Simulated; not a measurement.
# BeH2 (Ibam): Zr_Be, q = +2, part 2 of 2

Aim: the structure, spin and electronic states of Zr_Be in BeH2 (Ibam) with charge +2. The model is a cell of 72 host atoms with 1 Be taken out and 1 Zr put in.

Plane-wave PAW DFT, PBEsol; relaxation and single points of a defect supercell at fixed charge in a uniform background.

So far. Step 3 (Single point on the relaxed structure): Under PBEsol at the zone centre alone, the highest filled state is spread over 21 of 72 atoms, and the lowest empty one, 3.07 eV above it, is spread over 5 of 72 atoms.

### 4. Another attempt

The same state is set up once more, with less care.

Contents of qp2.try0/input.yaml:

```yaml
crystal:
  lattice:
    - [0.0, 8.75735956, 7.53777216]
    - [3.99332615, 0.0, 7.53777216]
    - [3.99332615, 8.75735956, 0.0]
  atoms:
    - { symbol: Be, position: [0.12529206, 0.63420119, 0.37104381] }
    - { symbol: Be, position: [0.37505866, 0.86796434, 0.6347509] }
[... 2 atom lines left out ...]
    - { symbol: Zr, position: [0.22506103, 0.57200151, 0.76877991] }
[... 4 atom lines left out ...]
    - { symbol: Be, position: [0.24627348, 0.76837227, 0.92491534] }
[... 9 atom lines left out ...]
    - { symbol: Be, position: [0.86481964, 0.64700938, 0.9829585] }
[... 7 atom lines left out ...]
    - { symbol: H, position: [0.93755157, 0.72236856, 1.01216535] }
[... 4 atom lines left out ...]
    - { symbol: H, position: [0.26696466, 0.59662773, 0.54185698] }
[... 3 atom lines left out ...]
    - { symbol: H, position: [0.08193529, 0.79171959, 0.97899361] }
[... 6 atom lines left out ...]
    - { symbol: H, position: [0.97314484, 0.51660485, 0.21881981] }
[... 1 atom line left out ...]
    - { symbol: H, position: [0.41081555, 0.55136627, 0.77540841] }
[... 2 atom lines left out ...]
    - { symbol: H, position: [0.06623761, 0.51351608, 0.76418965] }
[... 3 atom lines left out ...]
    - { symbol: H, position: [0.03794789, 0.88484433, 0.77419469] }
[... 4 atom lines left out ...]
    - { symbol: H, position: [0.36842955, 0.71320845, 0.5786663] }
[... 6 atom lines left out ...]
    - { symbol: H, position: [0.21415858, 0.36219439, 0.86469377] }
[... 6 atom lines left out ...]
    - { symbol: H, position: [0.83548786, 0.02253003, 0.72885401] }
  host:
    repeats: [1, 1, 1]
    atoms:
      - { symbol: Be, position: [0.125, 0.625, 0.375] }
      - { symbol: Be, position: [0.375, 0.875, 0.625] }
      # ... 70 more atoms of the perfect host
total_charge: 2
basis:
  ecutwfc: 420
  xc_grid: 2
  ecutrho_ratio: 1
hamiltonian:
  xc: pbesol
kpoints:
  mp_grid: { grid: [1, 1, 1] }
scf:
  occupations: { method: fixed }
  max_iter: 75
output:
  forces: true
  eigenvalues: true
  charged_corrections:
    epsilon: [3.63, 3.74, 3.59]
    static_epsilon: [4.37, 5.16, 5.26]
    defect_position: [0.125, 0.625, 0.875]
```

Launch:

```bash
dft run input.yaml --threads 2 --pin off --max-ram 3768MiB --backend cpu --events-out ev --progress --plain --runs-dir out
```

Run time: 2.9 s. Hardware: 2 threads of Arm Neoverse V2, shared host; peak memory 0.47 GiB; 5.5 s of CPU time.

The run finished. A setting was moved off its sound value on purpose, so it serves as a test and not as the result.

The fault put into the input: a density cutoff under four times the waves'.

What was changed: basis.ecutrho_ratio = 1.

Its energy stands 0.281 eV above that of the sound run.

### 5. One more run at this charge

The first relaxation is repeated from undisplaced atoms, with a change in its input.

Contents of qp2.try1/input.yaml:

```yaml
crystal:
  lattice:
    - [0.0, 8.75735956, 7.53777216]
    - [3.99332615, 0.0, 7.53777216]
    - [3.99332615, 8.75735956, 0.0]
  atoms:
    - { symbol: Be, position: [0.125, 0.625, 0.375] }
    - { symbol: Be, position: [0.375, 0.875, 0.625] }
[... 2 atom lines left out ...]
    - { symbol: Zr, position: [0.125, 0.625, 0.875] }
[... 4 atom lines left out ...]
    - { symbol: Be, position: [0.27468412, 0.72531588, 0.89340938] }
[... 2 atom lines left out ...]
    - { symbol: Be, position: [0.14340938, 0.35659062, 0.02468412] }
[... 6 atom lines left out ...]
    - { symbol: Be, position: [0.85659062, 0.64340938, 0.97531588] }
    - { symbol: Be, position: [0.22531588, 0.77468412, 0.60659062] }
[... 6 atom lines left out ...]
    - { symbol: H, position: [0.91190418, 0.74209117, 0.99854513] }
[... 4 atom lines left out ...]
    - { symbol: H, position: [0.24854513, 0.59745951, 0.66190418] }
[... 3 atom lines left out ...]
    - { symbol: H, position: [0.09745951, 0.74854513, 0.99209117] }
[... 8 atom lines left out ...]
    - { symbol: H, position: [0.46069034, 0.53930966, 0.71958051] }
[... 2 atom lines left out ...]
    - { symbol: H, position: [0.03041949, 0.46958051, 0.78930966] }
[... 3 atom lines left out ...]
    - { symbol: H, position: [0.03930966, 0.96069034, 0.78041949] }
[... 11 atom lines left out ...]
    - { symbol: H, position: [0.24209117, 0.41190418, 0.84745951] }
[... 6 atom lines left out ...]
    - { symbol: H, position: [0.83809582, 0.00790883, 0.75145487] }
  host:
    repeats: [1, 1, 1]
    atoms:
      - { symbol: Be, position: [0.125, 0.625, 0.375] }
      - { symbol: Be, position: [0.375, 0.875, 0.625] }
      # ... 70 more atoms of the perfect host
total_charge: 2
basis:
  ecutwfc: 420
  xc_grid: 2
hamiltonian:
  xc: pbesol
kpoints:
  mp_grid: { grid: [1, 1, 1] }
scf:
  occupations: { method: fermi_dirac, width: 0.01 }
  max_iter: 80
output:
  forces: true
  charged_corrections:
    epsilon: [3.63, 3.74, 3.59]
    static_epsilon: [4.37, 5.16, 5.26]
    defect_position: [0.125, 0.625, 0.875]
relax:
  f_tol: 0.02
  max_steps: 40
  escape_saddle: false
```

The job ended after 23 s (2 threads; peak memory 0.65 GiB).

The change under test: symmetric start. Keys that steer the run, such as step limits, occupations and the start, can differ too, as the input shows.

The steps of the relaxation:

| step | energy less that of the first step (eV) | largest force component (eV/Å) |
| --- | --- | --- |
| 1 | 0.0000 | 5.6411 |
| 2 | -5.6350 | 2.1550 |
| 3 | -8.0615 | 0.4885 |
| 4 | -8.3337 | 0.1527 |
| 5 | -8.4167 | 0.1155 |
| 6 | -8.4593 | 0.0844 |
| 7 | -8.4640 | 0.0214 |
| 8 | -8.4649 | 0.0082 |

Forces are held to the 4 operations that the run works with; a distortion that breaks them can't arise in this run.

The atoms that moved most (Å):

| atom | dx | dy | dz | length |
| --- | --- | --- | --- | --- |
| H44 | -0.317 | -0.040 | 0.422 | 0.529 |
| H49 | 0.317 | 0.040 | 0.422 | 0.529 |
| H53 | -0.317 | 0.040 | -0.422 | 0.529 |
| H46 | 0.317 | -0.040 | -0.422 | 0.529 |
| H37 | 0.439 | 0.128 | 0.177 | 0.491 |
| H28 | 0.439 | -0.128 | -0.177 | 0.491 |
| H33 | -0.439 | -0.128 | 0.177 | 0.491 |
| H65 | -0.439 | 0.128 | -0.177 | 0.491 |

With the change (symmetric start) the relaxation ends 0.804 eV above the first.

From the caveats of place-levels on the PBEsol run of this state at the zone centre alone, each cut to its opening words:

- charge +2: how wide its charge is, is not read beside other atoms or cores, and a band state would take no correction
- charge +2: its only k-point is the zone centre, where a defect's energies can be off by tenths of an eV or more
- charge +2: its alignment with the host at atomic sites is doubtful: the mean over the far sites moves by +0.1858 eV from their farther parts to their nearer, more than [...]
- charge +2: its alignment with the host at atomic sites is doubtful: the bonds of the host's hydrogens, which are not read, differ in the charged cell from the host's by [...]

The relaxation ends 118 meV an atom lower, with a largest force component of 0.0082 eV/Å.

### 6. Outcome

| Property | Result |
| --- | --- |
| charge | +2 |
| total moment | none, the run has no spin polarisation |
| energy gained in the first finished relaxation of this state as set up | 11.02 eV, from the randomly displaced start |
| largest displacement from the ideal sites | 1.02 Å |
| neighbours of Zr5 | H 1.88, H 1.88, H 1.90, H 1.92, H 2.10, H 2.19, H 2.19, H 2.25 Å |
| correction by place-levels, image charge and alignment (PBEsol) | 2.95 eV |
| move of Zr5 off its site | 0.73 Å |
| highest filled state at the first k-point | spread over 21 of 72 atoms |
| lowest empty state at the first k-point | 3.07 eV above it, spread over 5 of 72 atoms |

**Reading.** At charge +2 the cell relaxes by 11.02 eV from its start (a figure that depends in part on that start) in its first finished relaxation; after the last one (PBEsol) atoms stand up to 1.02 Å from the ideal sites; at the first k-point the highest filled state is spread over 21 of 72 atoms and the lowest empty one lies 3.07 eV above it. place-levels (PBEsol) holds charge +2 at 0 μB, and puts (+2/+1) at 1.65 eV above the valence top, with a gap of 5.00 eV. The energy fell by 11.024 eV from the randomly displaced start; against the sites as typed, H33 ends farthest off, by 1.02 Å, once the mean shift is taken out. Zr5 ends 0.73 Å from where it was put, so the defect's name tells the start alone. Atoms in the farther half of the cell moved by 0.12 Å (median): the host may distort by itself, the coarse k-points may move its atoms, or the cell is too small for the defect's strain, so these moves and energies may not be those of an isolated defect. With the change (symmetric start) the relaxation ends 0.804 eV above the first. What this leaves open: sampling at the zone centre alone can move energies of charged and open-shell states by tenths of an eV or more in cells of this size; the images are only 8.0 Å apart; PBEsol makes the gap too small and tends to spread out bound carriers.

[Logs are printed without paths, hosts, clocks, repeated set-up lines and the standing remarks that a program may print on its own settings, such as how far it seeks lower states.]

[Hosts, paths, dates, database ids (printed as entryN), source tags and the programs' standing remarks are cut or masked in the printed files.]

[A defect's name tells the site on which it was built; relaxed atoms can leave that site.]

[For some hosts the program warned that the k-mesh of the response run may be too coarse for force constants and the static dielectric constant; such warnings are not shown here.]
